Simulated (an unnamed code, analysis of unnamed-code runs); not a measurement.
**Co_Li in LiCl (Fm-3m), charge +2**

One charge state (+2) of a substitutional impurity in LiCl (Fm-3m), run in a cell of 64 host atoms with 1 Li taken out and 1 Co put in.

Method: plane-wave PAW DFT, LDA+U (2 eV); relaxation and single points of a defect supercell at fixed charge in a uniform background, in the unnamed code.

## (1) The structure

The cell holds 64 atoms: 31 Li, 32 Cl and 1 Co. Cell: a = 9.929 Å, b = 9.929 Å, c = 9.929 Å, α = 90.0°, β = 90.0°, γ = 90.0°. It derives from LiCl (space group Fm-3m). Nearest the centre at fractional (0.500, 0.500, 0.500): Co57 at 0.00 Å, Cl61 at 2.48 Å, Cl31 at 2.48 Å, Cl46 at 2.48 Å, Cl53 at 2.48 Å, Cl62 at 2.48 Å, Cl63 at 2.48 Å, Li12 at 3.51 Å. The cell carries charge +2.

Known beforehand: the electronic dielectric constant, 3.15, and the static one, 9.36, computed on the host (DFPT, PBEsol, on the LDA cell), and a cell off the functional's own equilibrium shifts the ionic part.

The cell's shortest repeat is 9.9 Å.

The total moment is held at 2 μB.

## (2) Relaxation, LDA+U (2 eV)

Random displacements of about 0.05 Å break the site symmetry at the start, so that the relaxation can reach a distorted minimum if there is one. Forces are taken at the zone centre alone. The cell holds 2 electrons fewer than the neutral one, with a uniform background that keeps it neutral on the whole. The moment is locked at 2 μB to get this spin state; other moments, where tried, are runs of their own.

The input, qp2_M2.relax_smeared/input.yaml:

```yaml
crystal:
  lattice:
    - [9.92897872, 0.0, 0.0]
    - [0.0, 9.92897872, 0.0]
    - [0.0, 0.0, 9.92897872]
  atoms:
    - { symbol: Li, position: [0.0, 0.0, 0.0] }
    - { symbol: Li, position: [0.0, 0.25, 0.25] }
    - { symbol: Li, position: [0.25, 0.0, 0.25] }
    - { symbol: Li, position: [0.25, 0.25, 0.0] }
    - { symbol: Cl, position: [0.0, 0.0, 0.25] }
    - { symbol: Cl, position: [0.0, 0.25, 0.0] }
    - { symbol: Cl, position: [0.25, 0.0, 0.0] }
    - { symbol: Cl, position: [0.25, 0.25, 0.25] }
    - { symbol: Li, position: [0.0, 0.0, 0.5] }
    - { symbol: Li, position: [0.0, 0.25, 0.75] }
    - { symbol: Li, position: [0.25, 0.0, 0.75] }
    - { symbol: Li, position: [0.25, 0.25, 0.5] }
    - { symbol: Cl, position: [0.0, 0.0, 0.75] }
    - { symbol: Cl, position: [0.0, 0.25, 0.5] }
    - { symbol: Cl, position: [0.25, 0.0, 0.5] }
    - { symbol: Cl, position: [0.25, 0.25, 0.75] }
    - { symbol: Li, position: [0.0, 0.5, 0.0] }
    - { symbol: Li, position: [0.0, 0.75, 0.25] }
    - { symbol: Li, position: [0.25, 0.5, 0.25] }
    - { symbol: Li, position: [0.25, 0.75, 0.0] }
    - { symbol: Cl, position: [0.0, 0.5, 0.25] }
    - { symbol: Cl, position: [0.0, 0.75, 0.0] }
    - { symbol: Cl, position: [0.25, 0.5, 0.0] }
    - { symbol: Cl, position: [0.25, 0.75, 0.25] }
    - { symbol: Li, position: [0.0, 0.5, 0.5] }
    - { symbol: Li, position: [0.0, 0.75, 0.75] }
    - { symbol: Li, position: [0.25, 0.5, 0.75] }
    - { symbol: Li, position: [0.25, 0.75, 0.5] }
    - { symbol: Cl, position: [0.0, 0.5, 0.75] }
    - { symbol: Cl, position: [0.0, 0.75, 0.5] }
    - { symbol: Cl, position: [0.25, 0.5, 0.5] }
    - { symbol: Cl, position: [0.25, 0.75, 0.75] }
    - { symbol: Li, position: [0.5, 0.0, 0.0] }
    - { symbol: Li, position: [0.5, 0.25, 0.25] }
    - { symbol: Li, position: [0.75, 0.0, 0.25] }
    - { symbol: Li, position: [0.75, 0.25, 0.0] }
    - { symbol: Cl, position: [0.5, 0.0, 0.25] }
    - { symbol: Cl, position: [0.5, 0.25, 0.0] }
    - { symbol: Cl, position: [0.75, 0.0, 0.0] }
    - { symbol: Cl, position: [0.75, 0.25, 0.25] }
    - { symbol: Li, position: [0.5, 0.0, 0.5] }
    - { symbol: Li, position: [0.5, 0.25, 0.75] }
    - { symbol: Li, position: [0.75, 0.0, 0.75] }
    - { symbol: Li, position: [0.75, 0.25, 0.5] }
    - { symbol: Cl, position: [0.5, 0.0, 0.75] }
    - { symbol: Cl, position: [0.5, 0.25, 0.5] }
    - { symbol: Cl, position: [0.75, 0.0, 0.5] }
    - { symbol: Cl, position: [0.75, 0.25, 0.75] }
    - { symbol: Li, position: [0.5, 0.5, 0.0] }
    - { symbol: Li, position: [0.5, 0.75, 0.25] }
    - { symbol: Li, position: [0.75, 0.5, 0.25] }
    - { symbol: Li, position: [0.75, 0.75, 0.0] }
    - { symbol: Cl, position: [0.5, 0.5, 0.25] }
    - { symbol: Cl, position: [0.5, 0.75, 0.0] }
    - { symbol: Cl, position: [0.75, 0.5, 0.0] }
    - { symbol: Cl, position: [0.75, 0.75, 0.25] }
    - { symbol: Co, position: [0.5, 0.5, 0.5], spin: 2.0 }
    - { symbol: Li, position: [0.5, 0.75, 0.75] }
    - { symbol: Li, position: [0.75, 0.5, 0.75] }
    - { symbol: Li, position: [0.75, 0.75, 0.5] }
    - { symbol: Cl, position: [0.5, 0.5, 0.75] }
    - { symbol: Cl, position: [0.5, 0.75, 0.5] }
    - { symbol: Cl, position: [0.75, 0.5, 0.5] }
    - { symbol: Cl, position: [0.75, 0.75, 0.75] }
  host:
    repeats: [2, 2, 2]
    atoms:
      - { symbol: Li, position: [0.0, 0.0, 0.0] }
      - { symbol: Li, position: [0.0, 0.5, 0.5] }
      # ... 6 more atoms of the perfect host
total_charge: 2
basis:
  ecutwfc: 420
  xc_grid: 2
hamiltonian:
  xc: lda
  hubbard: { sites: [{ species: Co, l: d, u_eff: 2.0 }] }
kpoints:
  mp_grid: { grid: [1, 1, 1] }
magnetization:
  spin_polarized: true
  initial_magnetization: 2
  spin_locking: { lock_magnetization: hard }
scf:
  occupations: { method: fermi_dirac, width: 0.01 }
  max_iter: 80
output:
  forces: true
  charged_corrections:
    epsilon: 3.15
    static_epsilon: 9.36
    defect_position: [0.5, 0.5, 0.5]
relax:
  f_tol: 0.01
  max_steps: 80
  random_displacement: { amplitude: 0.05, seed: 3511 }
checkpoint:
  write: "../qp2_M2.relax_smeared.run"
  compress: false
  write_wavefunctions: true
  write_every: 100000
```

The run is started by

```console
> dft run input.yaml --threads 4 --pin off --max-ram 7536MiB --backend cpu --events-out ev --progress --plain --runs-dir out
```

Numbers of over 12 decimals in the logs are rounded to 6 here.

What it wrote:

```text
[... repeated set-up lines and file paths are left out, and long positions are rounded to six places ...]
Li: projections on atomic orbitals take those of the free atom 1s2 2s1, of charge +0.00 (hamiltonian.pseudopotentials.projection_atoms); the dataset's partial waves leave at most 8.9e-11 of an orbital's norm unspanned inside its sphere
Cl: projections on atomic orbitals take those of the free atom [Ne] 3s2 3p5, of charge +0.00 (hamiltonian.pseudopotentials.projection_atoms); the dataset's partial waves leave at most 2.1e-7 of an orbital's norm unspanned inside its sphere
Co: projections on atomic orbitals take those of the free atom [Ne] 3s2 3p6 3d7 4s2, of charge +0.00 (hamiltonian.pseudopotentials.projection_atoms); the dataset's partial waves leave at most 1.4e-6 of an orbital's norm unspanned inside its sphere
Engine: dft, aarch64-unknown-linux-gnu
Pseudopotentials: kind: paw
Pseudopotential: Li, paw, valence charge 3, recommended cutoff 420 eV (normal), Li.paw
Pseudopotential: Cl, paw, valence charge 7, recommended cutoff 420 eV (normal), Cl.paw
Pseudopotential: Co, paw, valence charge 17, recommended cutoff 420 eV (normal), Co.paw
Functional definition: SPW92
  exchange = slater_x
  correlation = pw_c
Crystal: 64 atoms, lattice volume = 978.845 Å³
Basis set: ecut = 420 eV, 19213 PW (Γ), exchange–correlation on 144×144×144 points (8 copies of the dense FFT grid, shifted against one another)
Bands: 231, of which v1, the nominal top of the filled ones, is band 166 counted from 1 (165 counted from 0)
Symmetry: 1 space group operations
k-points: 1
Non-local potential: Li, projectors of the file, l = 0: 3, l = 1: 2, l = 2: 1
Non-local potential: Cl, projectors of the file, l = 0: 2, l = 1: 2, l = 2: 2
Non-local potential: Co, projectors of the file, l = 0: 3, l = 1: 2, l = 2: 3, l = 3: 1
PAW form: soft (Blöchl's): semilocal exchange-correlation on the pseudo side does not see the compensation charge
PAW frozen core: Cl, regenerated for the run's functional, and the local potential with it (the file was generated under x = pbe(κ = 0.804, μ = 0.219515), c = pbe(β = 0.066725))
PAW frozen core: Co, regenerated for the run's functional, and the local potential with it (the file was generated under x = pbe(κ = 0.804, μ = 0.219515), c = pbe(β = 0.066725))
PAW one-centre angular grid: Li, 110 points (default); XC on 64 Gauss nodes
PAW one-centre angular grid: Cl, 110 points (default); XC on 64 Gauss nodes
PAW one-centre angular grid: Co, 590 points (default); XC on 64 Gauss nodes
Initial density: superposition of atomic densities (chi_scale 0.1, normalization cell, long waves kept (reshape's long-wave potential 0.27 eV rms))
Starting moments: Σ|m| = 2 μB on 1 of 64 sites
Initial wavefunctions: pseudopotential atomic-orbital guess
Functional: x = slater, c = lda
SCF iter   1: F=—  HF=-44882.389149 eV  |F-HF|=—  |Δ(HF+E_count)|=         —  Δρ=1.03e-1 (↑4.68e-2 ↓1.03e-1)  dr2=2.07e2  dr2_m=7.41e0  M=2.000 μB ∫|m|=2.035 μB  β_m=0.30  ethr=3.10e-3  ⟨swp⟩=9.0  Hψ=2471  notcnv=0  defer=89
preconditioner: auto → Kerker (q_TF=auto, 2.278 Å⁻¹)  [metal: Δε(μ)=0.011 eV  Ē_g=13.085 eV  σ=0.010 eV  W_gap=0.26  n_scr=178 (ndim 8)  ℏωp=19.2 eV  f_vac=0.000  D(μ)=51.61/eV (n_scr^D=460)]
spin=Collinear: Kerker preconditioning applied to the charge; magnetization (m = ρ↑ − ρ↓) channel mixes plain (no charge-response kernel on spin).
SCF iter   2: F=—  HF=-44847.956576 eV  |F-HF|=—  |Δ(HF+E_count)|=    3.44e1  Δρ=1.81e-2 (↑1.59e-2 ↓1.81e-2)  dr2=1.23e1  dr2_m=4.42e-1  M=2.000 μB ∫|m|=2.225 μB  β_m=0.31  ethr=3.10e-3  ⟨swp⟩=4.0  Hψ=1086  notcnv=0  defer=114
SCF iter   3: F=—  HF=-44846.122169 eV  |F-HF|=—  |Δ(HF+E_count)|=    1.83e0  Δρ=3.39e-2 (↑1.61e-2 ↓3.39e-2)  dr2=1.31e1  dr2_m=1.48e0  M=2.000 μB ∫|m|=2.330 μB  β_m=0.43  ethr=3.10e-3  ⟨swp⟩=3.0  Hψ=645  notcnv=0  defer=114
SCF iter   4: F=—  HF=-44846.977851 eV  |F-HF|=—  |Δ(HF+E_count)|=   8.56e-1  Δρ=3.28e-2 (↑2.12e-2 ↓3.28e-2)  dr2=3.23e1  dr2_m=5.87e-1  M=2.000 μB ∫|m|=2.091 μB  β_m=0.39  ethr=3.10e-3  ⟨swp⟩=3.0  Hψ=883  notcnv=0  defer=114
SCF iter   5: F=—  HF=-44846.687936 eV  |F-HF|=—  |Δ(HF+E_count)|=   2.90e-1  Δρ=2.41e-2 (↑1.41e-2 ↓2.41e-2)  dr2=1.27e1  dr2_m=5.10e-1  M=2.000 μB ∫|m|=2.315 μB  β_m=0.37  ethr=3.10e-3  ⟨swp⟩=3.0  Hψ=764  notcnv=0  defer=114
SCF iter   6: F=—  HF=-44846.528804 eV  |F-HF|=—  |Δ(HF+E_count)|=   1.59e-1  Δρ=2.20e-2 (↑1.21e-2 ↓2.20e-2)  dr2=1.05e1  dr2_m=4.36e-1  M=2.000 μB ∫|m|=2.337 μB  β_m=0.52  ethr=3.10e-3  ⟨swp⟩=2.0  Hψ=536  notcnv=0  defer=114
SCF iter   7: F=—  HF=-44845.952754 eV  |F-HF|=—  |Δ(HF+E_count)|=   5.76e-1  Δρ=1.55e-2 (↑5.77e-3 ↓1.55e-2)  dr2=4.60e0  dr2_m=3.07e-1  M=2.000 μB ∫|m|=2.447 μB  β_m=0.76  ethr=3.10e-3  ⟨swp⟩=2.0  Hψ=398  notcnv=0  defer=114
SCF iter   8: F=—  HF=-44845.873742 eV  |F-HF|=—  |Δ(HF+E_count)|=   7.90e-2  Δρ=1.42e-2 (↑1.42e-2 ↓8.01e-3)  dr2=1.15e0  dr2_m=9.62e-1  M=2.000 μB ∫|m|=3.803 μB  β_m=0.88  ethr=1.39e-3  ⟨swp⟩=2.0  Hψ=547  notcnv=0  defer=114
SCF iter   9: F=—  HF=-44845.810348 eV  |F-HF|=—  |Δ(HF+E_count)|=   6.34e-2  Δρ=1.29e-2 (↑1.29e-2 ↓6.66e-3)  dr2=5.94e-1  dr2_m=7.53e-1  M=2.000 μB ∫|m|=3.781 μB  β_m=0.94  ethr=3.45e-4  ⟨swp⟩=3.0  Hψ=403  notcnv=0  defer=114
SCF iter  10: F=—  HF=-44845.859154 eV  |F-HF|=—  |Δ(HF+E_count)|=   4.88e-2  Δρ=6.88e-3 (↑3.01e-3 ↓6.88e-3)  dr2=1.23e0  dr2_m=1.12e-1  M=2.000 μB ∫|m|=2.828 μB  β_m=0.83  ethr=1.79e-4  ⟨swp⟩=3.0  Hψ=754  notcnv=0  defer=114
SCF iter  11: F=—  HF=-44846.020328 eV  |F-HF|=—  |Δ(HF+E_count)|=   1.61e-1  Δρ=1.13e-2 (↑8.80e-3 ↓1.13e-2)  dr2=3.93e0  dr2_m=8.81e-2  M=2.000 μB ∫|m|=2.611 μB  β_m=0.09  ethr=1.79e-4  ⟨swp⟩=3.0  Hψ=703  notcnv=0  defer=114  recentre
SCF iter  12: F=—  HF=-44845.877219 eV  |F-HF|=—  |Δ(HF+E_count)|=   1.43e-1  Δρ=7.07e-3 (↑4.43e-3 ↓7.07e-3)  dr2=1.37e0  dr2_m=6.21e-2  M=2.000 μB ∫|m|=2.865 μB  β_m=0.19  ethr=1.79e-4  ⟨swp⟩=3.0  Hψ=654  notcnv=0  defer=114
SCF iter  13: F=—  HF=-44845.958524 eV  |F-HF|=—  |Δ(HF+E_count)|=   8.13e-2  Δρ=6.44e-3 (↑6.44e-3 ↓1.91e-3)  dr2=4.06e-1  dr2_m=1.42e-1  M=2.000 μB ∫|m|=3.829 μB  β_m=0.34  ethr=1.79e-4  ⟨swp⟩=4.0  Hψ=515  notcnv=0  defer=114
SCF iter  14: F=—  HF=-44845.942252 eV  |F-HF|=—  |Δ(HF+E_count)|=   1.63e-2  Δρ=4.44e-3 (↑4.44e-3 ↓6.64e-4)  dr2=2.35e-1  dr2_m=5.41e-2  M=2.000 μB ∫|m|=3.851 μB  β_m=0.67  ethr=1.22e-4  ⟨swp⟩=2.0  Hψ=547  notcnv=0  defer=114
SCF iter  15: F=—  HF=-44847.721516 eV  |F-HF|=—  |Δ(HF+E_count)|=         —  Δρ=1.77e-2 (↑2.38e-3 ↓1.77e-2)  dr2=5.72e-1  dr2_m=7.62e-1  M=2.000 μB ∫|m|=3.883 μB  β_m=1.00  ethr=7.08e-5  ⟨swp⟩=4.0  Hψ=504  notcnv=0  defer=114
[...]
relax step   4: F+E_penalty+E_count = -44847.12838333 eV  Δ(F+E_penalty+E_count) = -8.701e-2 eV  max|allowed force component| = 2.172e-1 eV/Å  Δτ_max = 0.0728 Å  (6 SCF iters, dr2 threshold 1.00e-4 eV, accepted)
relax step   5: F+E_penalty+E_count = -44847.14121066 eV  Δ(F+E_penalty+E_count) = -1.283e-2 eV  max|allowed force component| = 8.472e-2 eV/Å  Δτ_max = 0.0323 Å  (7 SCF iters, dr2 threshold 5.42e-6 eV, accepted)
relax step   6: F+E_penalty+E_count = -44847.14337305 eV  Δ(F+E_penalty+E_count) = -2.162e-3 eV  max|allowed force component| = 1.846e-2 eV/Å  Δτ_max = 0.0087 Å  (7 SCF iters, dr2 threshold 8.24e-7 eV, accepted)
relax step   7: F+E_penalty+E_count = -44847.14372853 eV  Δ(F+E_penalty+E_count) = -3.555e-4 eV  max|allowed force component| = 1.082e-2 eV/Å  Δτ_max = 0.0038 Å  (9 SCF iters, accepted)
relax step   8: F+E_penalty+E_count = -44847.14383064 eV  Δ(F+E_penalty+E_count) = -1.021e-4 eV  max|allowed force component| = 5.724e-3 eV/Å  Δτ_max = 0.0036 Å  (6 SCF iters, accepted)
SCF iter   1: F=—  HF=-44847.142931 eV  |F-HF|=—  |Δ(HF+E_count)|=         —  Δρ=5.00e-5 (↑5.00e-5 ↓4.42e-5)  dr2=5.94e-5  dr2_m=5.10e-6  M=2.000 μB ∫|m|=2.308 μB  β_m=0.30  ethr=1.62e-7  ⟨swp⟩=4.0  Hψ=965  notcnv=0  defer=114
SCF iter   2: F=—  HF=-44847.143859 eV  |F-HF|=—  |Δ(HF+E_count)|=   9.28e-4  Δρ=3.25e-5 (↑3.25e-5 ↓2.94e-5)  dr2=2.35e-5  dr2_m=2.23e-6  M=2.000 μB ∫|m|=2.308 μB  β_m=0.55  ethr=1.79e-8  ⟨swp⟩=1.0  Hψ=532  notcnv=0  defer=114
SCF iter   3: F=—  HF=-44847.143855 eV  |F-HF|=—  |Δ(HF+E_count)|=   4.03e-6  Δρ=1.70e-5 (↑1.33e-5 ↓1.70e-5)  dr2=6.97e-6  dr2_m=2.36e-7  M=2.000 μB ∫|m|=2.308 μB  β_m=0.50  ethr=7.09e-9  ⟨swp⟩=2.0  Hψ=676  notcnv=0  defer=114
SCF iter   4: F=—  HF=-44847.143855 eV  |F-HF|=—  |Δ(HF+E_count)|=   2.24e-7  Δρ=1.44e-5 (↑9.51e-6 ↓1.44e-5)  dr2=4.46e-6  dr2_m=1.45e-7  M=2.000 μB ∫|m|=2.308 μB  β_m=0.43  ethr=2.10e-9  ⟨swp⟩=2.0  Hψ=677  notcnv=0  defer=114
SCF iter   5: F=—  HF=-44847.143855 eV  |F-HF|=—  |Δ(HF+E_count)|=   3.38e-7  Δρ=5.83e-6 (↑3.70e-6 ↓5.83e-6)  dr2=7.04e-7  dr2_m=2.89e-8  M=2.000 μB ∫|m|=2.308 μB  β_m=0.61  ethr=1.34e-9  ⟨swp⟩=2.0  Hψ=463  notcnv=0  defer=114
SCF iter   6: F=-44847.143855 eV  HF=-44847.143855 eV  |F-HF|=2.17e-8  |Δ(HF+E_count)|=   4.50e-8  Δρ=1.55e-6 (↑8.45e-7 ↓1.55e-6)  dr2=3.69e-8  dr2_m=4.15e-9  M=2.000 μB ∫|m|=2.308 μB  ethr=3.01e-11  ⟨swp⟩=2.5  Hψ=1159  notcnv=0
SCF 9 converged in 6 iterations: F = -44847.143855 eV  dr2 = 3.69e-8
relax step   9: F+E_penalty+E_count = -44847.14385461 eV  Δ(F+E_penalty+E_count) = -2.397e-5 eV  max|allowed force component| = 5.034e-3 eV/Å  Δτ_max = 0.0021 Å  (6 SCF iters, accepted)
NSCF: frozen V_eff on 1 k-points
the band table was solved once a step of the walk had ended and its energy, with any forces and stress, was formed, with the checks that follow a solve (1801 applications of the Hamiltonian). They found nothing against the state; [...]
SCF converged after 6 iterations
Stability checked in part: among states of this total moment the steps that led to this state did not find it unstable. No probe was made; neither looks for a lower state of another moment (fixed_total_moment; see scf.lower_state_search)
Magnetization: 2.0000 μB (167.0000 up, 165.0000 down)
Absolute magnetization: 2.3080 μB (∫|ρ↑−ρ↓|, with the PAW one-centre terms)
Spin contamination: 0.0437 ħ² per cell (⟨S²⟩ above its minimum at these occupations)
Per-site moments (μB) at R_I (Å): [(-8.061700562104084e-6, 1.031499), (5.588472932649115e-5, 1.013830), (-4.794729467478651e-6, 1.013364), [... 61 left out ...]
Free energy (F): -44847.143855 eV
Harris-Foulkes:  -44847.143855 eV  (|F-HF|=2.17e-8)
Internal energy: -44847.143855 eV  (E = F + TS)
E sigma→0 (E₀):  -44847.143855 eV
Fermi energy:    3.094628 (↑ 3.100489, ↓ 3.025248) eV
--- Per-component energies (eV) ---
  E_band       = -3453.422400
  E_kinetic    = 6304.121068
  E_local      = -15518.830803  (includes V_loc(G=0)·N_el)
  E_nonlocal   = 405.869013
  E_hartree    = 5340.281375
  E_xc         = -3886.017826
  E_vxc        = -4533.585650  (∫ρ·V_xc dr)
  E_hubbard    = 0.884239  (on-site DFT+U / exact-exchange correction)
  E_vhub       = -5.681239  (the Hubbard potential's part of the band-sum identity)
  E_paw        = -22035.132974  (= ΣΔE_a)
  E_vpaw       = -785.866139  (= ΣTr[D̂ρ^β])
  E_aug_tail   = 0.003653  (compensation charges beyond the density's cutoff)
  E_ewald      = -15464.835585
  E_core_change = 6.513986  (= ΣΔE_core)
  E_smearing   = -0.000000  (= −TS)
  E_closure    = -0.000000  (closes the sum)
  E_deformation_potential = 25.399010  (in the stress; not in F)
  Σ components = -44847.143855   (vs F -44847.143855, Δ=0.00e0)
--- Forces (eV/Å), atoms counted from 1 ---
  atom   1  Li     0.00020270    -0.00011017    -0.00014728
  atom   2  Li     0.00044058    -0.00044549    -0.00091485
  [... 9 atoms left out ...]
  atom  12  Li     0.00006475     0.00039483    -0.00014754
  [... 18 atoms left out ...]
  atom  31  Cl     0.00002381     0.00035134    -0.00012773
  [... 2 atoms left out ...]
  atom  34  Li     0.00037543    -0.00053101     0.00141570
  [... 7 atoms left out ...]
  atom  42  Li     0.00026481    -0.00031699    -0.00003267
  [... 3 atoms left out ...]
  atom  46  Cl     0.00008821    -0.00503347    -0.00094059
  [... 6 atoms left out ...]
  atom  53  Cl    -0.00020622    -0.00022713     0.00203490
  [... 3 atoms left out ...]
  atom  57  Co    -0.00046710     0.00234123     0.00182182
  [... 3 atoms left out ...]
  atom  61  Cl     0.00016091     0.00043342    -0.00390734
  atom  62  Cl     0.00010318     0.00304460     0.00013709
  atom  63  Cl     0.00024599    -0.00027296     0.00049497
  [... 1 atom left out ...]
  max |Σ_I F_I| component: 2.38e-5 eV/Å
--- Charged-cell corrections in eV (Makov–Payne, q = +2.000 e, ε = 9.360) ---
  F (periodic)     = -44847.143855  (uncorrected; the corrections below are reported, never added to it)
  E_corr1          = +0.879238  (monopole, q²α_M/2εL)
  F Makov-Payne    = -44846.264617  (F + E_corr1; no measured alignment; for a localised charge, not one spread in a band: unchecked)
  no potential alignment in this run, which stands beside a crystal: run the host's input off dft write-host-input, and read the two finished runs by dft place-levels (neither reads a slab, a wire or a sheet, whose cell leaves a vacuum)
--- Band table (eV) ---
  k-point 0 ↑: bands = ["-92.5424", "-56.5501", "-56.5328", "-55.4855", [... 223 left out ...] "12.5326", "12.5612", "12.5877", "12.5888"]
  k-point 0 ↓: bands = ["-90.5937", "-54.4398", "-54.2566", "-54.2166", [... 223 left out ...] "12.5423", "12.5801", "12.5972", "12.5988"]
Occupation matrices written to <dir>
--- The result so far, ahead of a search for a lower minimum behind the relaxation; the run's own can be another ---
--- Relaxed structure (9 steps of the walk, 9 accepted, 0 SCFs on fresh bases) ---
  F+E_penalty+E_count = -44847.14385461 eV   max|allowed force component| = 5.034e-3 eV/Å
  atoms:
    - { symbol: Li, position: [0.000360, 0.000245, 7.181988012755071e-5] }
    - { symbol: Li, position: [0.000334, 0.247771, 0.247567] }
    [... 9 atoms left out ...]
    - { symbol: Li, position: [0.243025, 0.240254, 0.500066] }
    [... 18 atoms left out ...]
    - { symbol: Cl, position: [0.277882, 0.500207, 0.500047] }
    [... 2 atoms left out ...]
    - { symbol: Li, position: [0.500340, 0.241387, 0.240698] }
    [... 7 atoms left out ...]
    - { symbol: Li, position: [0.500362, 0.241377, 0.759307] }
    [... 3 atoms left out ...]
    - { symbol: Cl, position: [0.500374, 0.266872, 0.500089] }
    [... 6 atoms left out ...]
    - { symbol: Cl, position: [0.500362, 0.500246, 0.265364] }
    [... 3 atoms left out ...]
    - { symbol: Co, position: [0.500364, 0.500203, 0.500017] }
    [... 3 atoms left out ...]
    - { symbol: Cl, position: [0.500366, 0.500238, 0.734763] }
    - { symbol: Cl, position: [0.500351, 0.733612, 0.500065] }
    - { symbol: Cl, position: [0.722840, 0.500241, 0.500023] }
    [... 65 atoms left out ...]
```

Run time: 2.6 min. Hardware: 4 threads of Arm Neoverse V2, shared host; peak memory 1.6 GiB.

Step by step:

```tsv
step	energy less that of the first step (eV)	largest force component (eV/Å)
1	0.0000	0.8484
2	-0.4735	0.5611
3	-1.0287	0.6410
4	-1.1157	0.2172
5	-1.1286	0.0847
6	-1.1307	0.0185
7	-1.1311	0.0108
8	-1.1312	0.0057
9	-1.1312	0.0050
```

The atoms that moved most (Å, from the sites as typed, ahead of the random displacement, the mean shift of all atoms taken out):

```tsv
atom	dx	dy	dz	length
Cl63	-0.273	0.000	0.000	0.273
Cl31	0.273	0.000	0.000	0.273
Cl46	0.000	0.165	0.000	0.165
Cl62	0.000	-0.165	0.000	0.165
Cl53	0.000	0.000	0.152	0.152
Cl61	0.000	0.000	-0.152	0.152
Li34	0.000	-0.088	-0.093	0.128
Li50	0.000	0.088	-0.092	0.128
```

The largest force component ends at 0.0050 eV/Å, within the tolerance of 0.01 eV/Å. The energy fell by 1.13 eV, counted from the randomly displaced start.

Neighbours of Co57 at the end:

```tsv
atom	distance (Å)
Cl63	2.209
Cl31	2.209
Cl46	2.317
Cl62	2.318
Cl53	2.330
Cl61	2.331
Li51	3.630
Li27	3.631
Li19	3.631
Li59	3.631
Li12	3.632
Li44	3.632
Li60	3.632
Li28	3.632
Li42	3.638
Li34	3.638
```

(Part 1 of 2 ends here.)

[Logs are printed without paths, hosts, clocks, repeated set-up lines and the standing remarks that a program may print on its own settings, such as how far it seeks lower states.]

[Hosts, paths, dates, database ids (printed as entryN), source tags and the programs' standing remarks are cut or masked in the printed files.]

[A defect's name tells the site on which it was built; relaxed atoms can leave that site.]

[For some hosts the program warned that the k-mesh of the response run may be too coarse for force constants and the static dielectric constant; such warnings are not shown here.]
